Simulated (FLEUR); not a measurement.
# Magnetic state of NaFeO2 from several starts, part 2 of 2

A self-consistent run ends on one state, which hangs on the start. Several orders of NaFeO2 are started in FLEUR and their energies compared.

FLEUR MaX-R8.1; PBEsol; all-electron FLAPW, Dirac cores, scalar-relativistic bands.

So far. Step 2 (Start 1: ferro +): After 29 cycles the largest moment stands at 3.95 μB.

### 4. Order 3, typed as antiferro q=(0,1/2,1/2) +-

Reversing part of the moments tests the sign of the couplings between them.

The cell is doubled to 8 atoms to hold this order. The mesh is halved along the doubled vector, so that both cells sample the same points. The k list default-1 (kpts.xml, not shown) is a Γ-centred 8×4×8 mesh.

inp.xml reads:

```
<?xml version="1.0" encoding="UTF-8" standalone="no"?>
<fleurInput fleurInputVersion="0.39">
   <comment>
      NaFeO2
   </comment>
   <calculationSetup>
      <cutoffs Kmax="4.38" Gmax="13.1" GmaxXC="13.1" numbands="0"/>
      <scfLoop itmax="130" minDistance="0.00002" maxIterBroyd="15" imix="Anderson" alpha="0.05" precondParam="0.0" spinf="2.0" sdNocoIR="T"/>
      <coreElectrons ctail="T" frcor="F" kcrel="0" coretail_lmax="0"/>
      <xcFunctional name="PBEs" relativisticCorrections="F"/>
      <magnetism jspins="2"/>
      <soc l_soc="F" theta="0.0" phi="0.0" spav="F"/>
      <expertModes spex="0" secvar="F"/>
      <geometryOptimization l_f="F" forcealpha="1.0" forcemix="BFGS" epsdisp="0.00001" epsforce="0.00001"/>
      <ldaU l_linMix="F" mixParam="0.05" spinf="1.0"/>
   </calculationSetup>
   <cell>
      <bzIntegration valenceElectrons="74.0" mode="hist" fermiSmearingEnergy="0.00183747">
         <kPointListSelection listName="default-1"/>
         <xi:include xmlns:xi="http://www.w3.org/2001/XInclude" href="kpts.xml"> </xi:include>
      </bzIntegration>
      <xi:include xmlns:xi="http://www.w3.org/2001/XInclude" href="sym.xml"> </xi:include>
      <bulkLattice scale="1.0">
         <bravaisMatrix>
            <row-1>    2.8516023809385609     1.6463734022699956    10.0855717271345586</row-1>
            <row-2>   -5.7032047618960195     3.2927468044455050    20.1711434542502204</row-2>
            <row-3>   -2.8516023810141502    -1.6463734022699956    20.1711434542691173</row-3>
         </bravaisMatrix>
      </bulkLattice>
   </cell>
   <atomSpecies>
      <species name="Sodium (Na)" element="Na" atomicNumber="11">
         <mtSphere radius="2.8" gridPoints="925" logIncrement="0.012"/>
         <atomicCutoffs lmax="10" lnonsphr="8"/>
         <electronConfig flipSpins="F">
            <coreConfig>(1s1/2)</coreConfig>
            <valenceConfig>(2s1/2) (2p1/2) (2p3/2) (3s1/2)</valenceConfig>
            <stateOccupation state="(3s1/2)" spinUp="0.500000" spinDown="0.500000"/>
         </electronConfig>
         <energyParameters s="3" p="3" d="3" f="4"/>
         <lo type="SCLO" l="0" n="2" eDeriv="0"/>
         <lo type="SCLO" l="1" n="2" eDeriv="0"/>
      </species>
      <species name="Iron (Fe) 4.000" element="Fe" atomicNumber="26">
         <mtSphere radius="2.42" gridPoints="801" logIncrement="0.015"/>
         <atomicCutoffs lmax="10" lnonsphr="8"/>
         <electronConfig flipSpins="F">
            <coreConfig>(1s1/2) (2s1/2) (2p1/2) (2p3/2)</coreConfig>
            <valenceConfig>(3s1/2) (3p1/2) (3p3/2) (4s1/2) (3d3/2) (3d5/2)</valenceConfig>
            <stateOccupation state="(3d3/2)" spinUp="2.0" spinDown="0.4"/>
            <stateOccupation state="(3d5/2)" spinUp="3.0" spinDown="0.6"/>
         </electronConfig>
         <energyParameters s="4" p="4" d="3" f="4"/>
         <lo type="SCLO" l="0" n="3" eDeriv="0"/>
         <lo type="SCLO" l="1" n="3" eDeriv="0"/>
      </species>
      <species name="Iron (Fe) -4.000" element="Fe" atomicNumber="26">
         <mtSphere radius="2.42" gridPoints="801" logIncrement="0.015"/>
         <atomicCutoffs lmax="10" lnonsphr="8"/>
         <electronConfig flipSpins="F">
            <coreConfig>(1s1/2) (2s1/2) (2p1/2) (2p3/2)</coreConfig>
            <valenceConfig>(3s1/2) (3p1/2) (3p3/2) (4s1/2) (3d3/2) (3d5/2)</valenceConfig>
            <stateOccupation state="(3d3/2)" spinUp="0.4" spinDown="2.0"/>
            <stateOccupation state="(3d5/2)" spinUp="0.6" spinDown="3.0"/>
         </electronConfig>
         <energyParameters s="4" p="4" d="3" f="4"/>
         <lo type="SCLO" l="0" n="3" eDeriv="0"/>
         <lo type="SCLO" l="1" n="3" eDeriv="0"/>
      </species>
      <species name="Oxygen (O)" element="O" atomicNumber="8">
         <mtSphere radius="1.37" gridPoints="453" logIncrement="0.023"/>
         <atomicCutoffs lmax="6" lnonsphr="4"/>
         <electronConfig flipSpins="F">
            <coreConfig>(1s1/2)</coreConfig>
            <valenceConfig>(2s1/2) (2p1/2) (2p3/2)</valenceConfig>
            <stateOccupation state="(2p1/2)" spinUp="0.666667" spinDown="0.666667"/>
            <stateOccupation state="(2p3/2)" spinUp="1.333333" spinDown="1.333333"/>
         </electronConfig>
         <energyParameters s="2" p="2" d="3" f="4"/>
      </species>
   </atomSpecies>
   <atomGroups>
      <atomGroup species="Sodium (Na)">
         <relPos label="                   1">.0000000000 .0000000000 .0000000000</relPos>
         <force calculate="T" relaxXYZ="TTT"/>
      </atomGroup>
      <atomGroup species="Sodium (Na)">
         <relPos label="                   2">.0000000000 1.000/2.000 .0000000000</relPos>
         <force calculate="T" relaxXYZ="TTT"/>
      </atomGroup>
      <atomGroup species="Iron (Fe) 4.000">
         <relPos label="                   3">1.000/2.000 .0000000000 1.000/2.000</relPos>
         <force calculate="T" relaxXYZ="TTT"/>
      </atomGroup>
      <atomGroup species="Iron (Fe) -4.000">
         <relPos label="                   4">1.000/2.000 1.000/2.000 1.000/2.000</relPos>
         <force calculate="T" relaxXYZ="TTT"/>
      </atomGroup>
      <atomGroup species="Oxygen (O)">
         <relPos label="                   5">-.2348611600 .0000000000 -.2348611600</relPos>
         <relPos label="                   7">.2348611600 .0000000000 .2348611600</relPos>
         <force calculate="T" relaxXYZ="TTT"/>
      </atomGroup>
      <atomGroup species="Oxygen (O)">
         <relPos label="                   6">-.2348611600 1.000/2.000 -.2348611600</relPos>
         <relPos label="                   8">.2348611600 1.000/2.000 .2348611600</relPos>
         <force calculate="T" relaxXYZ="TTT"/>
      </atomGroup>
   </atomGroups>
   <output dos="F" band="F" slice="F">
      <bandDOS minEnergy="-.5*Htr" maxEnergy="0.5*Htr" sigma="0.015" storeEVData="T"/>
      <plotting iplot="0" polar="F">
         <plot TwoD="T" vec1="  1.0  0.0  0.0" vec2="  0.0  1.0  0.0" vec3="  0.0  0.0  1.0" zero="  0.0  0.0  0.0" file="plot"/>
      </plotting>
      <moessbauerParams electricFieldGradient="F" isomerShift="F" coreHyperfine="F" valenceHyperfine="F"/>
   </output>
</fleurInput>
```

crystal.txt reads:

```
NaFeO2
&input film=F cartesian=F /
1.50900299457  0.87122328513  5.33705471700
-3.01800598915  1.74244657021  10.67410943399
-1.50900299461  -0.87122328513  10.67410943400
1.8897261246
1.0 1.0 1.0

8
11 0.00000000000  0.00000000000  0.00000000000
11 0.00000000000  0.50000000000  0.00000000000
26 0.50000000000  0.00000000000  0.50000000000 : 4.000
26 0.50000000000  0.50000000000  0.50000000000 : -4.000
8 0.76513884000  0.00000000000  0.76513884000
8 0.76513884000  0.50000000000  0.76513884000
8 0.23486116000  0.00000000000  0.23486116000
8 0.23486116000  0.50000000000  0.23486116000

&kpt div1=8 div2=4 div3=8 gamma=T /
```

The run is started by

```sh
OMP_NUM_THREADS=1 inpgen -f crystal.txt > inpgen.log  # inp.xml is then edited as shown
OMP_NUM_THREADS=1 mpirun -n 4 fleur_MPI > fleur.log
```

The log of the run:

```text
[banner, memory and clock lines left out]
Welcome to FLEUR        (www.flapw.de)
      MaX-Release 8.1          (www.max-centre.eu)

 ========== k-point set info ==========
 Selected k-point list: default-1
 k-point list type: mesh
 8 x 4 x 8
 Number of k points: 132

 [... set-up left out ...]
 Iteration:     1   Distance:      28.78011542 me/bohr^3
 Iteration:     2   Distance:      23.46659921 me/bohr^3
 Iteration:     3   Distance:      14.66830078 me/bohr^3
 Iteration:     4   Distance:       9.94228774 me/bohr^3
 Iteration:     5   Distance:       8.72719740 me/bohr^3
[...]
<sumOfEigenvalues value="    -1771.3049678367">
               <coreElectrons value="-1737.3467560979"/>
               <valenceElectrons value="-33.9582117389"/>
            </sumOfEigenvalues>
         [... left out ...]
            <freeEnergy value="-3167.5083108964"/>
            <extrapolationTo0K value="-3167.5080653092"/>
         </totalEnergy>
         <densityConvergence units="me/bohr^3">
            <chargeDensity spin="1" distance="0.0026002173"/>
            <chargeDensity spin="2" distance="0.0026002285"/>
            <overallChargeDensity distance="0.0029906036"/>
            <spinDensity distance="0.0042545184"/>
         </densityConvergence>
      </iteration>
```

Elapsed: 14 min, on 4 MPI ranks of Arm Neoverse V1, shared host; peak memory 1 GiB.

The run was cut off at its time limit.

After 20 cycles the density distance stands at 0.0043 me/bohr³, above the threshold of 2e-05.

### 5. Start 4: no spin polarisation

A spinless run gives the zero against which the gain from the moments is read.

The k list default-1 (kpts.xml, not shown) is a Γ-centred 8×8×8 mesh.

inp.xml reads:

```
<?xml version="1.0" encoding="UTF-8" standalone="no"?>
<fleurInput fleurInputVersion="0.39">
   <comment>
      NaFeO2
   </comment>
   <calculationSetup>
      <cutoffs Kmax="4.38" Gmax="13.1" GmaxXC="13.1" numbands="0"/>
      <scfLoop itmax="130" minDistance="0.00002" maxIterBroyd="15" imix="Anderson" alpha="0.05" precondParam="0.0" spinf="2.0" sdNocoIR="T"/>
      <coreElectrons ctail="T" frcor="F" kcrel="0" coretail_lmax="0"/>
      <xcFunctional name="PBEs" relativisticCorrections="F"/>
      <magnetism jspins="1"/>
      <soc l_soc="F" theta="0.0" phi="0.0" spav="F"/>
      <expertModes spex="0" secvar="F"/>
      <geometryOptimization l_f="F" forcealpha="1.0" forcemix="BFGS" epsdisp="0.00001" epsforce="0.00001"/>
      <ldaU l_linMix="F" mixParam="0.05" spinf="1.0"/>
   </calculationSetup>
   <cell>
      <bzIntegration valenceElectrons="37.0" mode="hist" fermiSmearingEnergy="0.00183747">
         <kPointListSelection listName="default-1"/>
         <xi:include xmlns:xi="http://www.w3.org/2001/XInclude" href="kpts.xml"> </xi:include>
      </bzIntegration>
      <xi:include xmlns:xi="http://www.w3.org/2001/XInclude" href="sym.xml"> </xi:include>
      <bulkLattice scale="1.0">
         <bravaisMatrix>
            <row-1>    2.8516023809385609     1.6463734022510983    10.0855717271345586</row-1>
            <row-2>   -2.8516023809385609     1.6463734022510983    10.0855717271345586</row-2>
            <row-3>    0.0000000000000000    -3.2927468045021966    10.0855717271345586</row-3>
         </bravaisMatrix>
      </bulkLattice>
   </cell>
   <atomSpecies>
      <species name="Sodium (Na)" element="Na" atomicNumber="11">
         <mtSphere radius="2.8" gridPoints="925" logIncrement="0.012"/>
         <atomicCutoffs lmax="10" lnonsphr="8"/>
         <electronConfig flipSpins="F">
            <coreConfig>(1s1/2)</coreConfig>
            <valenceConfig>(2s1/2) (2p1/2) (2p3/2) (3s1/2)</valenceConfig>
            <stateOccupation state="(3s1/2)" spinUp="0.500000" spinDown="0.500000"/>
         </electronConfig>
         <energyParameters s="3" p="3" d="3" f="4"/>
         <lo type="SCLO" l="0" n="2" eDeriv="0"/>
         <lo type="SCLO" l="1" n="2" eDeriv="0"/>
      </species>
      <species name="Iron (Fe)" element="Fe" atomicNumber="26">
         <mtSphere radius="2.42" gridPoints="801" logIncrement="0.015"/>
         <atomicCutoffs lmax="10" lnonsphr="8"/>
         <electronConfig flipSpins="F">
            <coreConfig>(1s1/2) (2s1/2) (2p1/2) (2p3/2)</coreConfig>
            <valenceConfig>(3s1/2) (3p1/2) (3p3/2) (4s1/2) (3d3/2) (3d5/2)</valenceConfig>
            <stateOccupation state="(3d3/2)" spinUp="1.200000" spinDown="1.200000"/>
            <stateOccupation state="(3d5/2)" spinUp="1.800000" spinDown="1.800000"/>
         </electronConfig>
         <energyParameters s="4" p="4" d="3" f="4"/>
         <lo type="SCLO" l="0" n="3" eDeriv="0"/>
         <lo type="SCLO" l="1" n="3" eDeriv="0"/>
      </species>
      <species name="Oxygen (O)" element="O" atomicNumber="8">
         <mtSphere radius="1.37" gridPoints="453" logIncrement="0.023"/>
         <atomicCutoffs lmax="6" lnonsphr="4"/>
         <electronConfig flipSpins="F">
            <coreConfig>(1s1/2)</coreConfig>
            <valenceConfig>(2s1/2) (2p1/2) (2p3/2)</valenceConfig>
            <stateOccupation state="(2p1/2)" spinUp="0.666667" spinDown="0.666667"/>
            <stateOccupation state="(2p3/2)" spinUp="1.333333" spinDown="1.333333"/>
         </electronConfig>
         <energyParameters s="2" p="2" d="3" f="4"/>
      </species>
   </atomSpecies>
   <atomGroups>
      <atomGroup species="Sodium (Na)">
         <relPos label="                   1">.0000000000 .0000000000 .0000000000</relPos>
         <force calculate="T" relaxXYZ="TTT"/>
      </atomGroup>
      <atomGroup species="Iron (Fe)">
         <relPos label="                   2">1.000/2.000 1.000/2.000 1.000/2.000</relPos>
         <force calculate="T" relaxXYZ="TTT"/>
      </atomGroup>
      <atomGroup species="Oxygen (O)">
         <relPos label="                   3">-.2348611600 -.2348611600 -.2348611600</relPos>
         <relPos label="                   4">.2348611600 .2348611600 .2348611600</relPos>
         <force calculate="T" relaxXYZ="TTT"/>
      </atomGroup>
   </atomGroups>
   <output dos="F" band="F" slice="F">
      <bandDOS minEnergy="-.5*Htr" maxEnergy="0.5*Htr" sigma="0.015" storeEVData="T"/>
      <plotting iplot="0" polar="F">
         <plot TwoD="T" vec1="  1.0  0.0  0.0" vec2="  0.0  1.0  0.0" vec3="  0.0  0.0  1.0" zero="  0.0  0.0  0.0" file="plot"/>
      </plotting>
      <moessbauerParams electricFieldGradient="F" isomerShift="F" coreHyperfine="F" valenceHyperfine="F"/>
   </output>
</fleurInput>
```

crystal.txt reads:

```
NaFeO2
&input film=F cartesian=F /
1.50900299457  0.87122328512  5.33705471700
-1.50900299457  0.87122328512  5.33705471700
0.00000000000  -1.74244657024  5.33705471700
1.8897261246
1.0 1.0 1.0

4
11 0.00000000000  0.00000000000  0.00000000000
26 0.50000000000  0.50000000000  0.50000000000
8 0.76513884000  0.76513884000  0.76513884000
8 0.23486116000  0.23486116000  0.23486116000

&kpt div1=8 div2=8 div3=8 gamma=T /
```

The log of the run:

```text
[banner, memory and clock lines left out]
Welcome to FLEUR        (www.flapw.de)
      MaX-Release 8.1          (www.max-centre.eu)

 ========== k-point set info ==========
 Selected k-point list: default-1
 k-point list type: mesh
 0 x 0 x 0
 Number of k points: 68

 [... set-up left out ...]
 Iteration:     1   Distance:      37.12783753 me/bohr^3
 Iteration:     2   Distance:      32.00227217 me/bohr^3
 Iteration:     3   Distance:      20.81852857 me/bohr^3
 Iteration:     4   Distance:      20.72370130 me/bohr^3
 Iteration:     5   Distance:      10.45696166 me/bohr^3
[...]
<FermiEnergy value="0.3971613294" units="Htr"/>
         [... left out ...]
         <totalEnergy value="    -1583.7313282069" units="Htr">
            <sumOfEigenvalues value="     -885.2834785907">
               <coreElectrons value="-868.5741888579"/>
               <valenceElectrons value="-16.7092897328"/>
            </sumOfEigenvalues>
         [... left out ...]
            <freeEnergy value="-1583.7343476808"/>
            <extrapolationTo0K value="-1583.7328379439"/>
         </totalEnergy>
         <densityConvergence units="me/bohr^3">
            <chargeDensity spin="1" distance="0.0000069090"/>
         </densityConvergence>
      </iteration>
```

It took 50 s on 4 MPI ranks; peak memory 0.27 GiB; 3.3 min of CPU time.

Numbers from this step:

| Property | Result |
| --- | --- |
| free energy | -43095.6070 eV |
| program's band gap on this mesh (in a metal only a level spacing) | 2.35e-4 eV |
| final state | non-magnetic (no spin polarisation) |

It lies 421 meV a seeded atom over the first start.

### 6. Energies of the orders

Free energies are divided by the number of seeded atoms, so that cells of unlike size compare. Wavevectors q in the names are fractions of the primitive cell's reciprocal vectors.

Orders:

| start | final state | typed order kept | energy over the lowest (meV a seeded atom) | largest sphere moment (μB) | net moment (μB a primitive cell) | mesh matched | CPU time (s) |
| --- | --- | --- | --- | --- | --- | --- | --- |
| ferro + | ferromagnetic | yes | 0 | 3.948 | 4.736 | yes | 421.1 |
| no spin polarisation | non-magnetic | - | 420.6 | 0 | 0 | yes | 198.1 |

### 7. Results

| Quantity | Value |
| --- | --- |
| lower run | with moments |
| largest site spin moment | 3.95 μB |
| next finished state | non-magnetic, 421 meV a seeded atom higher |
| energy gained by spin polarisation | 421 meV a seeded atom |

In words: No opposed order could be compared. The parallel start holds moments up to 3.95 μB. 2 starts gave no converged result and are missing from the ranking; a lower order may hide there. No antiferromagnetic order was obtained, so the session says nothing on how the moments order.

[Logs and program files are shortened in this print: banners, set-up blocks, solver, clock and traceback lines can be left out without a mark of their own.]

[Logs are printed without paths, hosts, clocks, repeated set-up lines and the standing remarks that a program may print on its own settings, such as how far it seeks lower states.]

[Hosts, paths, dates, database ids (printed as entryN), source tags and the programs' standing remarks are cut or masked in the printed files.]

[Where a cell is said to come from a database of computed structures, the database is the Materials Project.]
